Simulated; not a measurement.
# K2NaYF6: unfolded bands

How much of the parent's band structure survives the superstructure in K2NaYF6?

Main program and level: unnamed code; DFT, LDA, plane-wave PAW, default files, scalar-relativistic, in the first sound run; inputs show where later runs differ.

### Step 1. Starting point

Symmetry: Fm-3m, No. 225, cubic system. Conventional cell: a = 8.917 Å, b = 8.917 Å, c = 8.917 Å, α = 90.00°, β = 90.00°, γ = 90.00°. Nearest to Y lie 6 F at 2.18 Å. K has 12 F at 3.15 Å nearest. Na has 6 F at 2.28 Å nearest. Nearest to F lie 1 Y at 2.18 Å and 1 Na at 2.28 Å and 4 K at 3.15 Å. Farther neighbours and most contacts between anions are not listed.

### Step 2. Effective bands

The supercell folds the bands of 2 small cells together. Projecting each state on the small cell's wave vectors undoes that and gives the initial-state part of what angle-resolved photoemission maps, without matrix elements.

Contents of input.yaml:

```yaml
crystal:
  lattice:
    - [0.0, 4.458286, 4.458286]
    - [4.458286, 0.0, 4.458286]
    - [4.458286, 4.458286, 0.0]
  atoms:
    - { symbol: "Y", position: [0.0, 0.0, 0.0] }
    - { symbol: K, position: [0.25, 0.25, 0.25] }
    - { symbol: K, position: [0.75, 0.75, 0.75] }
    - { symbol: Na, position: [0.5, 0.5, 0.5] }
    - { symbol: F, position: [0.755598, 0.755598, 0.244402] }
    - { symbol: F, position: [0.755598, 0.244402, 0.755598] }
    - { symbol: F, position: [0.244402, 0.755598, 0.244402] }
    - { symbol: F, position: [0.244402, 0.755598, 0.755598] }
    - { symbol: F, position: [0.244402, 0.244402, 0.755598] }
    - { symbol: F, position: [0.755598, 0.244402, 0.244402] }
kpoints:
  mp_grid: { grid: [6, 6, 6] }
  band_path:
    path:
      - [[0.0, 0.0, 0.0], [0.5, 0.0, 0.5], [0.625, 0.25, 0.625]]
      - [[0.375, 0.375, 0.75], [0.0, 0.0, 0.0], [0.5, 0.5, 0.5], [0.5, 0.25, 0.75], [0.5, 0.0, 0.5]]
    npoints: 8
scf:
  occupations: { method: fermi_dirac, width: 0.02 }
  n_extra_bands: 10
hamiltonian:
  xc: lda
  pseudopotentials: { kind: paw }
output:
  forces: true
  stress: true
  dos:
    projected: true
    de: 0.05
    e_range: [-30, 12]
    nscf_kmesh: { grid: [8, 8, 8] }
  fatbands: true
  eigenstates:
    kpoints:
      - [0.0, 0.0, 0.0]
      - [0.0625, 0.0, 0.0625]
      - [0.125, 0.0, 0.125]
      - [0.1875, 0.0, 0.1875]
      - [0.25, 0.0, 0.25]
      - [0.3125, 0.0, 0.3125]
      # [... 45 more points ...]
      - [-0.375, -0.375, 0.0]
      - [-0.4375, -0.4375, 0.0]
    e_range: [-9.0, 7.0]
    unfold: { supercell_matrix: [[0, 1, 1], [1, 0, 1], [1, 1, 0]] }
  write_density: true
  write_potential: true
  elf: true
  volumetric_format: npy
```

The run is started by

```sh
> dft run input.yaml --threads 4 --pin off --max-ram 10240MiB --backend cpu --events-out ev --progress --plain --runs-dir out
```

Numbers of over 12 decimals in the logs are rounded to 6 here.

What it wrote:

```text
scf.n_extra_bands = 10 over 40 filled bands (N_el = 80.0): the run solves 50 bands
Engine: dft, x86_64-unknown-linux-gnu
Pseudopotentials: kind: paw
Pseudopotential: Y, paw, valence charge 11, recommended cutoff 420 eV (normal), Y.paw
Pseudopotential: K, paw, valence charge 9, recommended cutoff 420 eV (normal), K.paw
Pseudopotential: Na, paw, valence charge 9, recommended cutoff 420 eV (normal), Na.paw
Pseudopotential: F, paw, valence charge 7, recommended cutoff 420 eV (normal), F.paw
Functional definition: SPW92
  exchange = slater_x
  correlation = pw_c
Crystal: 10 atoms, lattice volume = 177.229 Å³
Basis set: ecut = 420 eV, 3479 PW (Γ)
Bands: 50, of which v1, the nominal top of the filled ones, is band 40 counted from 1 (39 counted from 0)
Symmetry: 48 space group operations
Space group: Fm-3m (ITA 225), of the structure as read, at distance tolerance 5.6e-5 Å
k-points: 16 of 216
Non-local potential: Y, projectors of the file, l = 0: 3, l = 1: 2, l = 2: 2, l = 3: 1
Non-local potential: K, projectors of the file, l = 0: 3, l = 1: 2, l = 2: 2
Non-local potential: Na, projectors of the file, l = 0: 3, l = 1: 2, l = 2: 1
Non-local potential: F, projectors of the file, l = 0: 2, l = 1: 2, l = 2: 1
PAW form: soft (Blöchl's): semilocal exchange-correlation on the pseudo side does not see the compensation charge
PAW frozen core: Y, regenerated for the run's functional, and the local potential with it (the file was generated under x = pbe(κ = 0.804, μ = 0.219515), c = pbe(β = 0.066725))
PAW frozen core: K, regenerated for the run's functional, and the local potential with it (the file was generated under x = pbe(κ = 0.804, μ = 0.219515), c = pbe(β = 0.066725))
PAW frozen core: Na, regenerated for the run's functional, and the local potential with it (the file was generated under x = pbe(κ = 0.804, μ = 0.219515), c = pbe(β = 0.066725))
PAW frozen core: F, regenerated for the run's functional, and the local potential with it (the file was generated under x = pbe(κ = 0.804, μ = 0.219515), c = pbe(β = 0.066725))
PAW one-centre angular grid: Y, 590 points (default); XC on 64 Gauss nodes
PAW one-centre angular grid: K, 110 points (default); XC on 64 Gauss nodes
PAW one-centre angular grid: Na, 110 points (default); XC on 64 Gauss nodes
PAW one-centre angular grid: F, 110 points (default); XC on 64 Gauss nodes
Initial density: superposition of atomic densities (neutral atoms: chi_scale 0, normalization atom), corrected by the library's trained network
Initial wavefunctions: pseudopotential atomic-orbital guess
Functional: x = slater, c = lda
SCF iter   1: F=—  HF=-12983.392615 eV  |F-HF|=—  |Δ(HF+E_count)|=         —  Δρ=1.68e-2  dr2=3.75e-1  ethr=1.77e-3  ⟨swp⟩=8.2  Hψ=3612  notcnv=0  defer=3
preconditioner: auto → Resta (q_TF=auto, 2.390 Å⁻¹)  ε∞=2.9  [insulator: Δε(μ)=5.619 eV  Ē_g=17.048 eV  σ=0.020 eV  W_gap=1.00  n_scr=50 (ndim 8)  ℏωp=23.7 eV  f_vac=0.129  D(μ)=0.00/eV (n_scr^D=0)  ε∞_Penn≈2.9]
SCF iter   2: F=—  HF=-12983.295051 eV  |F-HF|=—  |Δ(HF+E_count)|=   9.76e-2  Δρ=6.06e-3  dr2=2.35e-2  ethr=4.69e-4  ⟨swp⟩=2.2  Hψ=1547  notcnv=0  defer=66
SCF iter   3: F=—  HF=-12983.288270 eV  |F-HF|=—  |Δ(HF+E_count)|=   6.78e-3  Δρ=1.93e-3  dr2=3.73e-3  ethr=2.93e-5  ⟨swp⟩=2.1  Hψ=1293  notcnv=0  defer=67
SCF iter   4: F=—  HF=-12983.287215 eV  |F-HF|=—  |Δ(HF+E_count)|=   1.06e-3  Δρ=3.69e-4  dr2=1.54e-4  ethr=4.67e-6  ⟨swp⟩=2.0  Hψ=1329  notcnv=0  defer=67
SCF iter   5: F=—  HF=-12983.287197 eV  |F-HF|=—  |Δ(HF+E_count)|=   1.71e-5  Δρ=7.08e-5  dr2=5.80e-6  ethr=1.92e-7  ⟨swp⟩=2.0  Hψ=941  notcnv=0  defer=67
SCF iter   6: F=—  HF=-12983.287351 eV  |F-HF|=—  |Δ(HF+E_count)|=   1.54e-4  Δρ=9.49e-6  dr2=1.41e-7  ethr=7.25e-9  ⟨swp⟩=2.9  Hψ=1353  notcnv=0  defer=67
SCF iter   7: F=-12983.287351 eV  HF=-12983.287351 eV  |F-HF|=2.51e-9  |Δ(HF+E_count)|=   8.32e-8  Δρ=1.65e-6  dr2=8.66e-9  ethr=1.25e-10  ⟨swp⟩=13.5  Hψ=5040  notcnv=0
SCF 1 converged in 7 iterations: F = -12983.287351 eV  dr2 = 8.66e-9
  greatest PAW one-centre occupation: 0.999 electrons in one spin orbital (limit 2), on the Na atom at site 3 (counted from 0), in its partial waves of l = 0
NSCF: frozen V_eff on 50 k-points
NSCF: frozen V_eff on 29 k-points
[...]
SCF converged after 7 iterations
Free energy (F): -12983.287351 eV
Harris-Foulkes:  -12983.287351 eV  (|F-HF|=2.51e-9)
Internal energy: -12983.287351 eV  (E = F + TS)
E sigma→0 (E₀):  -12983.287351 eV
Fermi energy:    3.502882 eV
--- Per-component energies (eV) ---
  E_band       = -816.238268
  E_kinetic    = 2161.619968
  E_local      = -6950.110952  (includes V_loc(G=0)·N_el)
  E_nonlocal   = 654.244749
  E_hartree    = 2529.261260
  E_xc         = -944.705860
  E_vxc        = -1182.247658  (∫ρ·V_xc dr)
  E_paw        = -5578.087344  (= ΣΔE_a)
  E_vpaw       = -558.280875  (= ΣTr[D̂ρ^β])
  E_aug_tail   = 0.012067  (compensation charges beyond the density's cutoff)
  E_ewald      = -4857.186225
  E_core_change = 1.664986  (= ΣΔE_core)
  E_smearing   = -0.000000  (= −TS)
  E_closure    = -0.000000  (closes the sum)
  Σ components = -12983.287351   (vs F -12983.287351, Δ=0.00e0)
--- Forces (eV/Å), atoms counted from 1 ---
  atom   1  Y     -0.00000000    -0.00000000     0.00000000
  atom   2  K      0.00000000    -0.00000000    -0.00000000
  atom   3  K     -0.00000000    -0.00000000    -0.00000000
  atom   4  Na     0.00000000    -0.00000000    -0.00000000
  atom   5  F     -0.00000000    -0.00000000     0.39158846
  atom   6  F     -0.00000000     0.39158846    -0.00000000
  atom   7  F      0.00000000    -0.39158846    -0.00000000
  atom   8  F      0.39158846     0.00000000     0.00000000
  atom   9  F      0.00000000    -0.00000000    -0.39158846
  atom  10  F     -0.39158846    -0.00000000     0.00000000
  max |Σ_I F_I| component: 2.23e-16 eV/Å
--- Stress (GPa, compression-positive) ---
       -5.520910       0.000000      -0.000000
       -0.000000      -5.520910       0.000000
       -0.000000      -0.000000      -5.520910
  P = ⅓ Tr σ = -5.5209 GPa (-55.209 kbar)
--- Band table (eV; the first three rows and the last of 16) ---
  k-point 0: bands = [... 36 lower, 0.3163, 0.5164, 0.5164, 0.5164, 6.4226, 8.7230, 8.7230, 8.7230, ... 6 higher]
  k-point 1: bands = [... 36 lower, 0.2975, 0.4758, 0.4758, 0.4903, 6.6961, 8.7399, 8.7449, 8.7449, ... 6 higher]
  k-point 2: bands = [... 36 lower, 0.2693, 0.3713, 0.3713, 0.4221, 7.4183, 8.7882, 8.7882, 8.7966, ... 6 higher]
  k-point 15: bands = [... 36 lower, 0.1556, 0.2090, 0.2733, 0.4448, 8.7389, 8.7698, 8.8861, 8.9956, ... 6 higher]
```

It took 15 s on 4 threads of AMD EPYC 9R14 (Zen 4), shared host; peak memory 0.79 GiB; 33 s of CPU time.

Numbers from this step:

- free energy: -12983.2874 eV
- Fermi energy: 3.503 eV
- symmetry operations: 48
- pressure: -5.521 GPa
- gap on the k-mesh: 5.906 eV
- zero of energy: valence-band maximum
- share of occupied states in no projected shell: 0.0034 of the occupied states in the window
- gap on the path: 5.906 eV
- least direct gap on the path: 5.906 eV
- valence top on path: 0 eV

A(k,E), total over k along the path and E. Zero: valence-band maximum.

Ten even steps from '0' (0.03 eV⁻¹) to '9' (6.52 eV⁻¹), each cell a mean:
```
222100121112222210233320023211
211223321211121112101123311111
221232111121222122111112221111
000100000001000010000000000000
001000000000100100000000000000
100000000000011000000000000000
000000000000000000000000000000
000000000000000000000000000000
000000000000000000000000000000
000000000000000000000000000000
000000000000000000000000000000
000000000000000000000000000000
000000000000000000000000000000
322111122222232222333321133322
999988876789999975322368842456
444455555544444456666665566655
001111222221000112333321123322
000000000000000000000000000000
000000000000000000000000000000
000000000000000000000000000000
000000000000000000000000000000
000000000000000000000000000000
```
Columns: k along the path (Å⁻¹) from 0 to 5.33 (not evenly spaced); rows upwards: E (eV) from -5.71 to 9.69.

Electronic bands along the path, in eV, zero at the valence-band maximum; v1 is the highest filled band, c1 the lowest empty one:

```
    point     v4     v3     v2     v1    c1
        Γ  -0.20   0.00   0.00   0.00  5.91
  halfway  -0.27  -0.14  -0.14  -0.01  6.67
        X  -0.45  -0.25  -0.25  -0.01  8.07
  halfway  -0.37  -0.30  -0.26  -0.03  8.13
        U  -0.29  -0.29  -0.26  -0.08  8.22
jump to K  -0.29  -0.29  -0.26  -0.08  8.22
  halfway  -0.25  -0.16  -0.10  -0.07  6.76
        Γ  -0.20   0.00   0.00   0.00  5.91
  halfway  -0.23  -0.09  -0.09  -0.06  6.50
        L  -0.26  -0.23  -0.23  -0.15  7.76
  halfway  -0.32  -0.25  -0.17  -0.16  8.04
        W  -0.37  -0.37  -0.15  -0.15  8.26
  halfway  -0.32  -0.30  -0.28  -0.04  8.18
        X  -0.45  -0.25  -0.25  -0.01  8.07
```

Of the projections kept (Y s, Y d, K s, K p, Na s, F s, F p, not projected), the largest for each band there; the rest of the weight can lie on other orbitals:

```
point        v4        v3        v2        v1        c1
    Γ  F p 0.98  F p 1.00  F p 1.00  F p 1.00  K s 0.62
    X  F p 0.99  F p 0.98  F p 0.98  F p 1.00  K s 0.80
    U  F p 0.98  F p 0.99  F p 0.98  F p 0.99  Y d 0.72
    K  F p 0.98  F p 0.99  F p 0.98  F p 0.99  Y d 0.72
    Γ  F p 0.98  F p 1.00  F p 1.00  F p 1.00  K s 0.62
    L  F p 0.99  F p 0.99  F p 0.99  F p 1.00  K s 0.54
```

Peaks of A(k,E) at the labelled points: for each region the eleven nearest the zero at most, each over 6 % of that point's highest, and the highest may be left out; weight and spread sum the levels within three half widths or 0.3 eV, so near peaks share levels. Peaks of the spectral function:

```
point  weight on  E (eV)  A (1/eV)  weight near the peak  rms spread of levels (eV)
    Γ      total   -0.89     5.702                 6.063                      0.275
    Γ      total   -0.33     7.848                 8.786                      0.293
    Γ      total    5.91      1.62                 0.988                          0
    Γ      total    8.21     2.953                 1.747                          0
    Γ      total    9.09     3.289                 2.014                      0.079
    X      total   -1.93     1.035                 0.484                      0.207
    X      total   -0.83     6.602                 8.582                      0.313
    X      total   -0.49     6.206                 7.929                      0.265
    X      total    8.37     3.298                 3.303                      0.192
    M      total   -1.39     3.638                 4.283                      0.341
    M      total   -0.53     5.868                 6.071                      0.301
    M      total    8.35      2.49                 1.697                      0.075
    M      total    9.39     1.591                 0.938                      0.021
    R      total   -1.39     7.998                 5.851                      0.184
    R      total    0.01     4.985                 3.109                      0.059
    R      total    8.21     2.095                 1.253                          0
    R      total    9.63     4.753                 2.986                      0.054
```

Edge weights, by row:

```
state (among the solved points)  E (eV)   k1   k2   k3  weight
                    valence top       0  0.5  0.5  0.5   0.987
                    valence top       0    0    0    0   0.013
              conduction bottom   5.906    0    0    0   0.988
              conduction bottom   5.906  0.5  0.5  0.5   0.012
```

The DOS has structure finer than the step of the table below, so its rows give means over 1 eV, whole bins alone (the curve runs from -27.0 to 9.82 eV). Peaks (eV: height): total -26.1: 40, -19.8: 60.0, -16.8: 39.8, -9.8: 114; F 2p -1.5: 27.5, -1.2: 17.2, -0.8: 29.0, -0.3: 38.1; K 3p -9.8: 113; Y 4d 8.3: 26.0; Y 5p* -0.8: 0.364, 8.3: 0.335, 9.2: 0.661, 9.7: 1.33.

* holds the states left over by the projection beside any projected weight of its own, shared among the starred shells. Table of DOS by E, zero at the valence-band maximum; means over each step; 7 of 14 lines; values in states/eV/cell:

```
E (eV)  total     F 2p     K 3p     Y 4d    Y 5p*     K 4s    K 4p*
   -26   4.00  0.00132        0  0.00955        0   0.0111        0
   -25      0        0        0        0        0        0        0
   -24      0        0        0        0        0        0        0
   -23      0        0        0        0        0        0        0
   -22      0        0        0        0        0        0        0
   -21      0        0        0        0        0        0        0
   -20   6.00   0.0687  0.00165   1.0e-3        0   0.0780        0
   -19   6.00  0.00322   7.9e-4    0.301        0   0.0413        0
   -18   6.00   0.0305        0   0.0334        0  0.00212        0
   -17   6.00   0.0713   5.5e-4   2.2e-4        0  0.00859        0
   -16      0        0        0        0        0        0        0
   -15      0        0        0        0        0        0        0
   -14      0        0        0        0        0        0        0
   -13      0        0        0        0        0        0        0
   -12      0        0        0        0        0        0        0
   -11      0        0        0        0        0        0        0
   -10   12.0   0.0344     11.9   0.0273   6.4e-4   0.0110   4.1e-4
    -9      0        0        0        0        0        0        0
    -8      0        0        0        0        0        0        0
    -7      0        0        0        0        0        0        0
    -6      0        0        0        0        0        0        0
    -5      0        0        0        0        0        0        0
    -4      0        0        0        0        0        0        0
    -3      0        0        0        0        0        0        0
    -2   3.88     3.41        0    0.276  0.00815   0.0187   0.0133
    -1   18.9     17.5        0    0.818    0.130    0.157    0.121
     0   13.2     13.0        0   0.0230   0.0764   0.0169   0.0476
     1      0        0        0        0        0        0        0
     2      0        0        0        0        0        0        0
     3      0        0        0        0        0        0        0
     4      0        0        0        0        0        0        0
     5      0        0        0        0        0        0        0
     6  0.154  0.00388        0   7.7e-5   4.7e-4   0.0926  0.00111
     7  0.750   0.0429        0  0.00667  0.00461    0.435   0.0111
     8   7.16    0.804        0     4.82   0.0764    0.837    0.165
     9   4.08    0.132        0    0.620    0.305    0.935    0.621
```

Sums over each group's atoms; a table of it gives point samples, which can step over narrow peaks. Table of DOS of the group by E, zero at the valence-band maximum; 7 of 10 lines; values in states/eV:

```
E (eV)  F5: F 2p  K2: K 3p  Y1: Y 4d  K2: K 4s  Na4: Na 3s  Y1: Y 5s  F5: F 2s
   -26   0.00222         0    0.0160    0.0187      0.0158    0.0106    4.0e-4
   -25         0         0         0         0           0         0         0
   -24         0         0         0         0           0         0         0
   -23         0         0         0         0           0         0         0
   -22         0         0         0         0           0         0         0
   -21         0         0         0         0           0         0         0
   -20         0         0         0         0           0         0         0
   -19   0.00593   0.00302     0.608     0.116      0.0930     0.357      9.86
   -18    0.0514         0    0.0569   0.00361     0.00350    0.0287      1.03
   -17         0         0         0         0           0         0         0
   -16         0         0         0         0           0         0         0
   -15         0         0         0         0           0         0         0
   -14         0         0         0         0           0         0         0
   -13         0         0         0         0           0         0         0
   -12         0         0         0         0           0         0         0
   -11         0         0         0         0           0         0         0
   -10         0         0         0         0           0         0         0
    -9         0         0         0         0           0         0         0
    -8         0         0         0         0           0         0         0
    -7         0         0         0         0           0         0         0
    -6         0         0         0         0           0         0         0
    -5         0         0         0         0           0         0         0
    -4         0         0         0         0           0         0         0
    -3         0         0         0         0           0         0         0
    -2      1.20         0    0.0989    4.3e-4      0.0873   0.00441   0.00488
    -1      10.7         0     0.605     0.111      0.0161    0.0326    0.0180
     0      8.70         0   0.00638   0.00232      1.1e-4    7.4e-5   0.00198
     1         0         0         0         0           0         0         0
     2         0         0         0         0           0         0         0
     3         0         0         0         0           0         0         0
     4         0         0         0         0           0         0         0
     5         0         0         0         0           0         0         0
     6   0.00145         0         0    0.0689      0.0113    0.0143    0.0161
     7    0.0412         0   0.00430     0.429      0.0700    0.0959    0.0798
     8     0.206         0     0.422     0.909       0.118     0.157    0.0978
     9     0.106         0     0.444     0.948       0.639     0.383     0.168
```

(Part 1 of 3 ends here.)

[Logs are printed without paths, hosts, clocks, repeated set-up lines and the standing remarks that a program may print on its own settings, such as how far it seeks lower states.]

[Hosts, paths, dates, database ids (printed as entryN), source tags and the programs' standing remarks are cut or masked in the printed files.]

[Maps of the electrostatic potential energy from the program leave out the sawtooth potential of an applied field or a dipole correction, so their vacuum need not be flat; work functions include it.]
